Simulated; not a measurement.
# BaZnPF: what the settings do to the optical spectrum, part 2 of 2

Aim: to see which settings the spectrum of BaZnPF depends on, and what each costs.

DFT, PBEsol, plane-wave PAW, default files, scalar-relativistic, independent-particle optical response without local fields.

So far. Step 5 (Scissors of 1.2 eV): ε∞ goes from 8.48 to 6.85, the least direct gap goes from 0.361 to 1.56 eV, the onset goes from 1.74 to 2.86 eV and the main peak goes from 3.21 to 4.41 eV, at about the same cost.

## (6) Scissors of 1.6 eV (continued)

The runs together, line E ∥ x or y. Im ε, E ∥ x or y against photon energy; read off at these points:

| photon energy (eV) | base run | scissors of 1.6 eV |
| --- | --- | --- |
| 0.00 | 0 | 0 |
| 0.50 | 0.0194 | 0 |
| 1.00 | 0.0203 | 0 |
| 1.50 | 0.180 | 0 |
| 2.00 | 1.44 | 0.0121 |
| 2.50 | 4.48 | 0.0081 |
| 3.00 | 17.2 | 0.155 |
| 3.20 | 22.6 | 0.199 |
| 3.50 | 11.5 | 1.09 |
| 4.00 | 8.65 | 3.80 |
| 4.50 | 12.6 | 15.7 |
| 4.80 | 12.7 | 22.6 |
| 5.00 | 10.6 | 14.6 |
| 5.50 | 5.53 | 8.52 |
| 6.00 | 3.48 | 12.2 |
| 6.50 | 2.19 | 12.0 |
| 7.00 | 2.48 | 6.29 |
| 7.50 | 1.90 | 3.86 |
| 8.00 | 1.82 | 2.34 |
| 8.50 | 1.55 | 2.32 |
| 9.00 | 1.58 | 1.71 |
| 9.50 | 2.06 | 2.00 |
| 10.00 | 2.54 | 1.42 |
| 10.50 | 1.66 | 1.56 |
| 11.00 | 1.29 | 1.88 |
| 11.50 | 1.12 | 2.50 |
| 12.00 | 1.08 | 1.80 |
| 12.50 | 1.14 | 1.36 |
| 13.00 | 1.01 | 1.15 |
| 13.50 | 0.987 | 1.11 |
| 14.00 | 0.838 | 1.12 |

ε∞ goes from 8.48 to 6.47, the least direct gap goes from 0.361 to 1.96 eV, the onset goes from 1.74 to 3.20 eV and the main peak goes from 3.21 to 4.81 eV, at about the same cost.

## (7) Scissors of 2 eV

Input file input.yaml:

```yaml
crystal:
  lattice:
    - [4.15634, 0.0, 0.0]
    - [0.0, 4.15634, 0.0]
    - [0.0, 0.0, 9.45743]
  atoms:
    - { symbol: Ba, position: [0.0, 0.5, 0.66823] }
    - { symbol: Ba, position: [0.5, 0.0, 0.33177] }
    - { symbol: Zn, position: [0.0, 0.0, 0.0] }
    - { symbol: Zn, position: [0.5, 0.5, 0.0] }
    - { symbol: P, position: [0.5, 0.0, 0.8509] }
    - { symbol: P, position: [0.0, 0.5, 0.1491] }
    - { symbol: F, position: [0.0, 0.0, 0.5] }
    - { symbol: F, position: [0.5, 0.5, 0.5] }
kpoints:
  mp_grid: { grid: [6, 6, 3] }
scf:
  occupations: { method: fixed }
hamiltonian:
  xc: pbesol
  pseudopotentials: { kind: paw }
output:
  optics:
    e_range: [0, 14]
    de: 0.05
    sigma: 0.1
    scissors: 2.0
    nscf_kmesh: { grid: [6, 6, 4] }
    bands: { spectra_wanted_up_to: 14 }
```

On the command line:

```console
dft run input.yaml --threads 4 --pin off --max-ram 8192MiB --backend cpu --events-out ev --progress --plain --runs-dir out
```

Numbers of over 12 decimals in the logs are rounded to 6 here.

The log of the run:

```text
[...]
Crystal: 8 atoms, lattice volume = 163.379 Å³
Basis set: ecut = 420 eV, 3159 PW (Γ)
Bands: 42, of which v1, the nominal top of the filled ones, is band 34 counted from 1 (33 counted from 0)
[...]
k-points: 20 of 108
[...]
SCF 1 converged in 12 iterations: F = -21377.701125 eV  dr2 = 4.40e-12
[...]
SCF converged after 12 iterations
Free energy (F): -21377.701125 eV
[...]
Fermi energy:    8.358332 eV
[...]
(head of the table of spectra)
# eps_inf(xx yy zz) = 6.505313 6.505313 5.399133
# eps_inf_bands = all
# eps_inf_summed_bands(xx yy zz) = 6.386275 6.386275 5.282637
# eps_inf_completed(xx yy zz) = 6.505313 6.505313 5.399133
# k_sum = mesh_cells
# eps2_relative_error = 0.0024
# eps_inf_relative_error = 0.0038
# f_sum_n_eff(xx yy zz) = 35.346193 35.346193 35.487591 of n_electrons = 68.000000
# f_sum_n_eff_momentum_only(xx yy zz) = 32.953707 32.953707 33.091975
# n_bands = 81
# n_bands_set_by = photon_energy
# valid_up_to_ev = 16.926020
# evaluated_top_ev = 46.300000
# all_electron_strengths = true
# band_completion = completed
# lanczos_steps = 11
# wanted_up_to_ev = 14.000000
# change_inside_cells = 0.0010 (estimated)
```

Elapsed: 56 s, on 4 threads of Intel Xeon at 2.70GHz, shared host; peak memory 2 GiB.

Read-outs, printed or worked out from the files:

| Item | Value |
| --- | --- |
| electronic dielectric constant ε∞, mean over x, y and z (by symmetry where fewer were run) | 6.137 |
| absorption onset, first axis (α over 10⁴ cm⁻¹, or the direct gap if that lies higher) | 3.488 eV |
| main peak of Im epsilon, first axis | 5.211 eV |
| photocurrent from vertical transitions in a film 500 nm thick on a perfect mirror (two passes), AM1.5G, no front reflection, all carriers collected | 1.165 mA/cm² |
| least direct gap on the mesh | 2.361 eV |
| spectra valid up to | 16.93 eV |

The runs together, line E ∥ x or y. Table of Im ε, E ∥ x or y by photon energy; read off at these points:

| photon energy (eV) | base run | scissors of 2 eV |
| --- | --- | --- |
| 0.00 | 0 | 0 |
| 0.50 | 0.0194 | 0 |
| 1.00 | 0.0203 | 0 |
| 1.50 | 0.180 | 0 |
| 2.00 | 1.44 | 0 |
| 2.50 | 4.48 | 0.0193 |
| 3.00 | 17.2 | 0.0203 |
| 3.20 | 22.6 | 0.0728 |
| 3.50 | 11.5 | 0.180 |
| 4.00 | 8.65 | 1.44 |
| 4.50 | 12.6 | 4.48 |
| 4.80 | 12.7 | 13.3 |
| 5.00 | 10.6 | 17.2 |
| 5.20 | 7.99 | 22.6 |
| 5.50 | 5.53 | 11.5 |
| 6.00 | 3.48 | 8.65 |
| 6.50 | 2.19 | 12.6 |
| 7.00 | 2.48 | 10.6 |
| 7.50 | 1.90 | 5.53 |
| 8.00 | 1.82 | 3.48 |
| 8.50 | 1.55 | 2.19 |
| 9.00 | 1.58 | 2.48 |
| 9.50 | 2.06 | 1.90 |
| 10.00 | 2.54 | 1.82 |
| 10.50 | 1.66 | 1.55 |
| 11.00 | 1.29 | 1.58 |
| 11.50 | 1.12 | 2.06 |
| 12.00 | 1.08 | 2.54 |
| 12.50 | 1.14 | 1.66 |
| 13.00 | 1.01 | 1.30 |
| 13.50 | 0.987 | 1.12 |
| 14.00 | 0.838 | 1.08 |

ε∞ goes from 8.48 to 6.14, the least direct gap goes from 0.361 to 2.36 eV, the onset goes from 1.74 to 3.49 eV and the main peak goes from 3.21 to 5.21 eV, at about the same cost.

## (8) The ladder

Times are for 4 threads of Intel Xeon at 2.70GHz, shared host. The runs compared:

| no. | run | least direct gap on the mesh (eV) | absorption onset, first axis (α over 10⁴ cm⁻¹, or the direct gap if that lies higher) (eV) | electronic dielectric constant ε∞, mean over x, y and z (by symmetry where fewer were run) | main peak of Im epsilon, first axis (eV) | time | memory (GiB) |
| --- | --- | --- | --- | --- | --- | --- | --- |
| 1 | spectrum | 0.3613 | 1.742 | 8.483 | 3.211 | 61 s | 2.1 |
| 2 | scissors of 0.4 eV | 0.7613 | 2.114 | 7.830 | 3.611 | 73 s | 2.1 |
| 3 | scissors of 0.8 eV | 1.161 | 2.488 | 7.295 | 4.011 | 59 s | 2.1 |
| 4 | scissors of 1.2 eV | 1.561 | 2.856 | 6.848 | 4.411 | 57 s | 2.0 |
| 5 | scissors of 1.6 eV | 1.961 | 3.200 | 6.466 | 4.811 | 54 s | 2.0 |
| 6 | scissors of 2 eV | 2.361 | 3.488 | 6.137 | 5.211 | 56 s | 2.0 |

## (9) Outcome

```
electronic dielectric constant ε∞, mean over x, y and z (by symmetry where fewer were run) (independent particles)                                  : 8.48
absorption onset, first axis (α over 10⁴ cm⁻¹, or the direct gap if that lies higher)                                                               : 1.74 eV
main peak of Im epsilon, first axis                                                                                                                 : 3.21 eV
photocurrent from vertical transitions in a film 500 nm thick on a perfect mirror (two passes), AM1.5G, no front reflection, all carriers collected : 27.2 mA/cm²
```

In words: ε∞ moves most in “scissors of 2 eV” (-28 %), “scissors of 1.6 eV” (-24 %) and “scissors of 1.2 eV” (-19 %). The absorption coefficient passes 10⁴ cm⁻¹ only at 1.74 eV, 1.38 eV above the least direct gap: the lowest transitions are weak or forbidden for this polarisation, or few states take part. Across the runs of step 8 the least direct gap on the mesh runs from 0.361 eV (spectrum) to 2.36 eV (scissors of 2 eV). Excitons and phonon-assisted transitions are missing, and so are local fields; PBEsol gaps are as a rule too small, which pulls the onset down and ε∞ up. In the base run ε includes the program's bounded estimate of what the bands above those summed add. Spin-orbit coupling is left out although heavy atoms are present.

[Logs are printed without paths, hosts, clocks, repeated set-up lines and the standing remarks that a program may print on its own settings, such as how far it seeks lower states.]

[Hosts, paths, dates, database ids (printed as entryN), source tags and the programs' standing remarks are cut or masked in the printed files.]
